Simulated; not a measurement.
# ZnCu2GeS4: unfolded bands, part 3 of 3

Aim: the bands of ZnCu2GeS4 unfolded onto the small cell's zone, to see what the superstructure does to them.

DFT, LDA, plane-wave PAW, default files, scalar-relativistic.

So far, gap on the path (eV): step 2 (effective bands) 0.365.

### 3. Other settings

This step: DFT, LDA, plane-wave PAW, default files, scalar-relativistic; changed: kpoints.mp_grid.grid = [4, 4, 4].

Other settings are tried.

input.yaml

```yaml
crystal:
  lattice:
    - [-2.6342953058, 2.6342953058, 5.2958273112]
    - [2.6342953058, -2.6342953058, 5.2958273112]
    - [2.6342953058, 2.6342953058, -5.2958273112]
  atoms:
    - { symbol: Ge, position: [0.5, 0.5, 0.0] }
    - { symbol: Zn, position: [0.0, 0.0, 0.0] }
    - { symbol: Cu, position: [0.75, 0.25, 0.5] }
    - { symbol: Cu, position: [0.25, 0.75, 0.5] }
    - { symbol: S, position: [0.6154192, 0.12987864, 0.0] }
    - { symbol: S, position: [0.3845808, 0.3845808, 0.51445944] }
    - { symbol: S, position: [0.12987864, 0.6154192, 0.0] }
    - { symbol: S, position: [0.87012136, 0.87012136, 0.48554056] }
kpoints:
  mp_grid: { grid: [4, 4, 4] }
scf:
  occupations: { method: fermi_dirac, width: 0.02 }
  n_extra_bands: 10
hamiltonian:
  xc: lda
  pseudopotentials: { kind: paw }
output:
  forces: true
  stress: true
  eigenstates:
    kpoints:
      - [0.0, 0.0, 0.0]
      - [0.25086, 0.25086, -0.25086]
      - [-0.49828, -0.49828, 0.49828]
      - [-0.24742, -0.24742, 0.24742]
      - [0.00344, 0.00344, -0.00344]
      - [0.128225, -0.121345, -0.00344]
      # [... 12 more points ...]
      - [0.25301, -0.24613, -0.25301]
      - [0.128225, -0.121345, -0.128225]
    e_range: [-12.0, 8.0]
    unfold: { supercell_matrix: [[2, 0, -1], [0, 2, -1], [-1, -1, 2]] }
```

Run with:

```sh
> dft run input.yaml --threads 4 --pin off --max-ram 10240MiB --backend cpu --events-out ev --progress --plain --runs-dir out
```

Numbers of over 12 decimals in the logs are rounded to 6 here.

What it wrote:

```text
[...]
Crystal: 8 atoms, lattice volume = 147.002 Å³
Basis set: ecut = 420 eV, 2897 PW (Γ)
Bands: 54, of which v1, the nominal top of the filled ones, is band 44 counted from 1 (43 counted from 0)
Symmetry: 8 space group operations
[...]
k-points: 13 of 64 (time reversal used)
[...]
SCF iter   1: F=—  HF=-24055.401441 eV  |F-HF|=—  |Δ(HF+E_count)|=         —  Δρ=1.06e-2  dr2=9.48e-2  ethr=1.77e-3  ⟨swp⟩=6.3  Hψ=2758  notcnv=0  defer=2
[...]
SCF iter   9: F=-24055.375185 eV  HF=-24055.375185 eV  |F-HF|=4.57e-9  |Δ(HF+E_count)|=   1.24e-8  Δρ=4.48e-6  dr2=1.96e-8  ethr=1.14e-10  ⟨swp⟩=9.1  Hψ=2802  notcnv=0
SCF 1 converged in 9 iterations: F = -24055.375185 eV  dr2 = 1.96e-8
[...]
NSCF: frozen V_eff on 20 k-points
SCF converged after 9 iterations
Free energy (F): -24055.375185 eV
[...]
Internal energy: -24055.375183 eV  (E = F + TS)
E sigma→0 (E₀):  -24055.375184 eV
Entropy (-TS):   -0.000002 eV (-0.000 meV/atom)
Fermi energy:    8.330343 eV
[...]
--- Forces (eV/Å), atoms counted from 1 ---
  atom   1  Ge     0.00000000     0.00000000    -0.00000000
  atom   2  Zn     0.00000000     0.00000000     0.00000000
  atom   3  Cu     0.00000000    -0.00000000    -0.00000000
  atom   4  Cu     0.00000000     0.00000000    -0.00000000
  atom   5  S     -0.09120724     0.09120724    -0.20897155
  atom   6  S     -0.09120724    -0.09120724     0.20897155
  atom   7  S      0.09120724    -0.09120724    -0.20897155
  atom   8  S      0.09120724     0.09120724     0.20897155
  max |Σ_I F_I| component: 4.16e-17 eV/Å
--- Stress (GPa, compression-positive) ---
       -3.495211      -0.000000       0.000000
       -0.000000      -3.495211       0.000000
        0.000000      -0.000000      -3.518386
  P = ⅓ Tr σ = -3.5029 GPa (-35.029 kbar)
--- Band table (eV; the first three rows and the last of 13) ---
  k-point 0: bands = [... 40 lower, 6.2713, 7.8256, 8.1415, 8.1415, 8.5053, 9.9934, 11.3150, 11.6719, ... 6 higher]
  k-point 1: bands = [... 40 lower, 6.7651, 7.0266, 7.1549, 7.9580, 9.3942, 10.9126, 11.4568, 11.6847, ... 6 higher]
  k-point 2: bands = [... 40 lower, 6.6735, 7.5409, 7.6049, 7.7934, 8.7728, 10.4231, 10.9100, 12.3498, ... 6 higher]
  k-point 12: bands = [... 40 lower, 6.5751, 6.6852, 7.3539, 7.3539, 9.5724, 10.1099, 10.1099, 10.1960, ... 6 higher]
```

It took 4 s on 4 threads of Intel Xeon 6975P-C (Granite Rapids), shared host; peak memory 0.73 GiB; 15 s of CPU time.

Residual by cycle:

cycle, log10 residual and a bar from the least value:
```
        1       -1.0 ##############################
        2       -1.1 ##############################
        3       -1.9 ##########################
        4       -3.0 #####################
        5       -3.9 #################
        6       -5.0 ############
        7       -5.6 ##########
        8       -6.8 ####
        9       -7.7
```

The setting was moved on purpose (kpoints.mp_grid.grid = [4, 4, 4]), yet the run converged, and its energy lies within 1 meV an atom of the base run's, at the same geometry.

Side by side:

```csv
quantity,this run,sound run,difference
free energy (eV),-24055.38,-24055.38,0.00595
energy at zero smearing (eV),-24055.38,-24055.38,0.00596
Fermi energy (eV),8.3303,8.3316,-0.00121
pressure (GPa),-3.5029,-3.4783,-0.0247
gap on the k-mesh (eV),0.36387,0.36547,-0.00160
```

### 4. Summary of results

```
least gap of the main run, on its meshes and path                                                       : 0.37 eV
valence top among the solved points                                                                     : 0.00 eV, weight 0.74 at (0.00, 0.00, 0.00) of the small cell's zone
conduction bottom among the solved points                                                               : 0.36 eV, weight 0.66 at (0.00, 0.00, 0.00) of the small cell's zone
weight of the stored levels near the edges (6 eV each way at most) held by levels of under half a state : 65 %, in 20.6 levels a point
strongest listed peak within 13 eV of the zero, at 1486.7 eV                                            : 7.4 eV binding, mostly Zn 3d
strongest listed peak within 13 eV of the zero, at 21.2 eV                                              : 3.9 eV binding, mostly S 3p
Zn 3d centre of the filled part                                                                         : -7.19 eV (10.0 states an atom)
```

**Reading.** In ZnCu2GeS4, 7 % of the unfolded weight of the stored levels near the edges (6 eV each way at most) lies in levels of weight 0.8 or more, which follow one band of the small cell, and 65 % in levels under 0.5; close or degenerate levels can share a band's weight without a visible splitting, and the cell has a gap of 0.37 eV. At 21.2 eV the valence spectrum has its highest listed peaks within 10.8 eV at 2.2 eV (Cu 3d), 3.4 eV (S 3p), 3.9 eV (S 3p), 4.8 eV (S 3p) and 5.4 eV (S 3p). At 1486.7 eV the valence spectrum has its highest listed peaks within 13 eV at 1.7 eV (Cu 3d), 2.2 eV (Cu 3d), 3.9 eV (Cu 3d) and 7.4 eV (Zn 3d). The shell named is the one with most of the intensity, cross sections included, not always the one with most states there. In the main run, from 1486.7 eV towards hard X-rays the S 3s share grows by 39 points, as its cross section falls more slowly with photon energy than those of the shells it gains on. The structure comes from a computed Materials Project entry, not from a measurement. Semilocal functionals put filled localised shells such as Ge 3d too near the top of the filled states. Semilocal Kohn–Sham gaps are too small. The small cell is a construct: the lattice that results if the sites told apart by the superstructure are taken as alike. No such crystal need exist. Point labels of the unfolded spectra are those of the small cell's ideal zone; band tables of other cells use their own zones, and a strained cell shifts the points a little. In an ordered cell, fractional weights come from the new period, which folds the small cell's bands onto each other and mixes them.

[Logs are printed without paths, hosts, clocks, repeated set-up lines and the standing remarks that a program may print on its own settings, such as how far it seeks lower states.]

[Hosts, paths, dates, database ids (printed as entryN), source tags and the programs' standing remarks are cut or masked in the printed files.]

[Maps of the electrostatic potential energy from the program leave out the sawtooth potential of an applied field or a dipole correction, so their vacuum need not be flat; work functions include it.]
